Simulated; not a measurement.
# H_Cs in CsH (Fm-3m): charge-transition levels and formation energies, part 2 of 2

Wanted: the transition levels of a antisite in CsH (Fm-3m), from a cell of 54 host atoms with 1 Cs taken out and 1 H put in.

Place-levels on HSE06 runs: charge-transition levels and formation energies with image-charge correction and potential alignment at the atomic sites.

So far. Step 8 (Levels against the band edges, PBEsol, a 2×2×2 …): Under PBEsol the gap is 2.06 eV, (0/−1) 2.09 (outside the gap) (with band filling), (−1/−2) 2.32 (outside the gap) (with band filling) eV; the stage before (PBEsol, at other k-points) gave a gap of 2.06 eV and levels within 0.02 eV of these.

In doubt: a hybrid run on one k-point (in some of the runs), which bears on gaps, levels and energies.

## (10) Placing the levels, HSE06

A charged cell interacts with its images and the background, and its potential has another zero than the host's. place-levels removes the first by a point-charge model, screened by the static dielectric constant since the ions have relaxed around the charge, and the second by comparing potentials at atoms far from the defect.

The host is a run of the defect-free crystal in the same cutoffs, grids and k-points, so that basis and sampling errors cancel in part in the differences. The host is run in a cell of 2 atoms on a matching mesh. Its band edges are searched through the zone by a band path, so the gap is smaller than, or equal to, that on the mesh. Chemical potentials are energies per atom of Cs (bcc) and H (H2 molecule), run with the same functional and cutoff.

Input file levels.hyb.yaml:

```yaml
host:
  run: host.hyb.run
states: [qm2.hyb.run, qm1_M1.hyb.run, q0.hyb.run]
geometry_from:
  qm2.hyb.run: qm2.relax.run
  qm1_M1.hyb.run: qm1_M1.relax.run
  q0.hyb.run: q0.relax.run
chemical_potentials:
  Cs:
    energy: -5675.705905
    dataset: <sha256 of the dataset>
  H:
    energy: -15.897708
    dataset: "<sha256 of the dataset>"
```

Launch:

```console
dft place-levels levels.hyb.yaml -- --threads 4 --pin off --max-ram 9420MiB
```

Numbers of over 12 decimals in the logs are rounded to 6 here.

The program printed:

```text
[... repeated set-up lines and file paths are left out, and long positions are rounded to six places ...]
(0/-1) 2.838 eV above the valence edge, 0.357 eV under the conduction edge
(-1/-2) 3.026 eV above the valence edge, 0.170 eV under the conduction edge
formation energy of charge 0: +1.249 eV with the Fermi level at the valence edge
formation energy of charge -1: +4.087 eV with the Fermi level at the valence edge
formation energy of charge -2: +7.113 eV with the Fermi level at the valence edge
  edges by hse06, gap 3.196 eV; the host is sampled to repeats of 13.26 Å
  the defect's cells are sampled to repeats of 13.26 Å, like sampling
  charge 0: +0.000 eV for its dipole among its images, +0.000 omitted
  charge -1: -148016.1362 eV with its correction of +0.442 eV, at epsilon 9.67, aligned at sites: -0.2595 eV, mean over 21 atomic sites at or beyond 6.63 Å from the defect at [0.6667, 0.6667, 0.3333], with -0.000000 for the charge's moments and without [...]
[...]
of the host: (host) hybrid's levels can ripple along a path where its exchange mesh is coarse, and an extremum then takes the crest, of which none of its warnings tells: converge the edges in the exchange mesh (kpoints.mp_grid)
  of states[2] (q0.hyb.run): its only k-point is the zone centre, where a defect's energies can be off by tenths of an eV or more: see "From the zone centre to a mesh" in the quickstart; [...]
  of states[1] (qm1_M1.hyb.run): how wide its charge is, is not read beside other atoms or cores, and a band state would take no correction. [...]
  of states[0] (qm2.hyb.run): how wide its charge is, is not read beside other atoms or cores, and a band state would take no correction. [...]
```

Wall time 0.21 s (4 threads of Arm Neoverse V1, shared host).

Under HSE06 the gap is 3.20 eV, (0/−1) 2.84, (−1/−2) 3.03 eV.

Levels between the charges placed, in eV above the valence top:

```
       gap (eV)  (0/−1)  (−1/−2)
HSE06      3.20    2.84     3.03
```

Corrections by state:

```
charge  moment (μB)  image terms and alignment (eV)  band filling (eV)  ε used  over the lowest of its charge, as the program ranks them, band filling apart (eV)
     0          0.0                           0.000                  -       -                                                                              0.000
    −1          1.0                           0.442                  -    9.67                                                                              0.000
    −2          0.0                           1.302                  -    9.67                                                                              0.000
```

From the program's caveats on the states, each cut to its opening words:

- charge 0, −1 (1 μB), −2: its only k-point is the zone centre, where a defect's energies can be off by tenths of an eV or more
- charge 0, −1 (1 μB), −2: its alignment with the host at atomic sites is doubtful: the cell is too small to show whether the defect's potential has decayed: take a larger one
- charge −1 (1 μB), −2: how wide its charge is, is not read beside other atoms or cores, and a band state would take no correction
- charge −1 (1 μB): flagged: stability check not made

The host's formation energy from the elements is -0.182 eV per atom; it sets how far the chemical potentials can move.

Limit set by the element alone; other compounds of these elements are not counted. Chemical potentials from the elements' reference states: Cs 0.00 eV, H -0.36 eV. Formation energy by charge state (Cs-rich; gap 3.20 eV):

```
charge  at valence top (eV)  at conduction bottom (eV)  correction included (eV)
     0                 1.61                       1.61                      0.00
    −1                 4.45                       1.26                      0.44
    −2                 7.48                       1.09                      1.30
```

(Fermi level (eV), lowest formation energy (eV)): (0.00, 1.61), (0.29, 1.61), (0.58, 1.61), (0.87, 1.61), (1.16, 1.61), (1.45, 1.61), (1.74, 1.61), (2.03, 1.61), (2.32, 1.61), (2.62, 1.61), (2.91, 1.55), (3.20, 1.09)

Limit set by the element alone; other compounds of these elements are not counted. Chemical potentials from the elements' reference states: H 0.00 eV, Cs -0.36 eV. Formation energy by charge state (H-rich; gap 3.20 eV):

```
charge  at valence top (eV)  at conduction bottom (eV)  correction included (eV)
     0                 0.88                       0.88                      0.00
    −1                 3.72                       0.53                      0.44
    −2                 6.75                       0.36                      1.30
```

```tsv
Fermi level (eV)	lowest formation energy (eV)
0.00	0.88
0.29	0.88
0.58	0.88
0.87	0.88
1.16	0.88
1.45	0.88
1.74	0.88
2.03	0.88
2.32	0.88
2.62	0.88
2.91	0.82
3.20	0.36
```

## (11) The ladder

Levels between neighbouring charges, in eV above each run's own valence top:

```
                                               gap (eV)  (0/−1)  (−1/−2)  CPU time a state at this stage (restarts are quicker than cold starts)
     PBEsol on ideal sites, zone centre alone      2.08    0.39     2.08                                                                    47 s
      PBEsol, zone centre alone (relaxations)      2.08    2.03     2.41                                                                  14 min
                            PBEsol, (¼, ¼, ¼)      2.07    2.06     2.36                                                                 2.2 min
                   PBEsol, 2×2×2 shifted mesh      2.06    2.08     2.34                                                                 6.8 min
                 PBEsol, 2×2×2 Γ-centred mesh      2.06    2.09     2.32                                                                 7.6 min
HSE06 on PBEsol structures, zone centre alone      3.20    2.84     3.03                                                                  10 min
```

## (12) Summary of results

| Quantity | Value |
| --- | --- |
| gap of the host | 3.20 eV (HSE06) |
| level (0/minus 1) | 2.84 eV above the valence top |
| level (minus 1/minus 2) | 3.03 eV above the valence top |
| lowest of the charges placed, just above the valence top (0.02 eV) | 0 |
| lowest of the charges placed, just below the conduction bottom (0.02 eV) | −2 |
| lowest formation energy at mid-gap of the charges run, Cs-rich | 1.61 eV |
| lowest formation energy at mid-gap of the charges run, H-rich | 0.88 eV |

In words: Of the charges placed (−2, −1 and 0), the lowest changes at 2.84 eV (0/−1) and 3.03 eV (−1/−2) above the valence top, in a gap of 3.20 eV. (0/−1) and (−1/−2) lie nearer to a band edge than the share of the finite-size correction in them (0.44 and 0.86 eV), and that correction holds for a localised charge alone. Charges above 0 and below −2 were not placed, so these runs say nothing of levels that involve them. States placed: 0 at 0 μB; −1 at 1 μB; −2 at 0 μB. Other spin states or structures, where not listed, weren't placed. Under PBEsol, the change of sampling (the zone centre alone against one point at (¼, ¼, ¼)) moves a level by 0.05 eV, which is the scale of doubt on levels at the coarser sampling. At charge −2, −1 and 0 the atom put in ends up to 1.7 Å from its starting place, so the name tells the start alone and the levels can join different sites. The program doubts the alignment of potentials for at least one state, a sign that the cell is small. Keep in mind: sampling at the zone centre alone can move energies of charged and open-shell states by tenths of an eV or more in cells of this size; spin–orbit coupling, which can matter with heavy atoms, is left out; the structures are those of PBEsol; force components of up to 0.55 eV/Å remain in a run at the final settings.

[Logs are printed without paths, hosts, clocks, repeated set-up lines and the standing remarks that a program may print on its own settings, such as how far it seeks lower states.]

[Hosts, paths, dates, database ids (printed as entryN), source tags and the programs' standing remarks are cut or masked in the printed files.]

[Where a table of states has a column of steps, it counts the stored structures, which are thinned; the runs took as many ionic steps or more.]

[A defect's name tells the site on which it was built; relaxed atoms can leave that site.]

[For some hosts the program warned that the k-mesh of the response run may be too coarse for force constants and the static dielectric constant; such warnings are not shown here.]
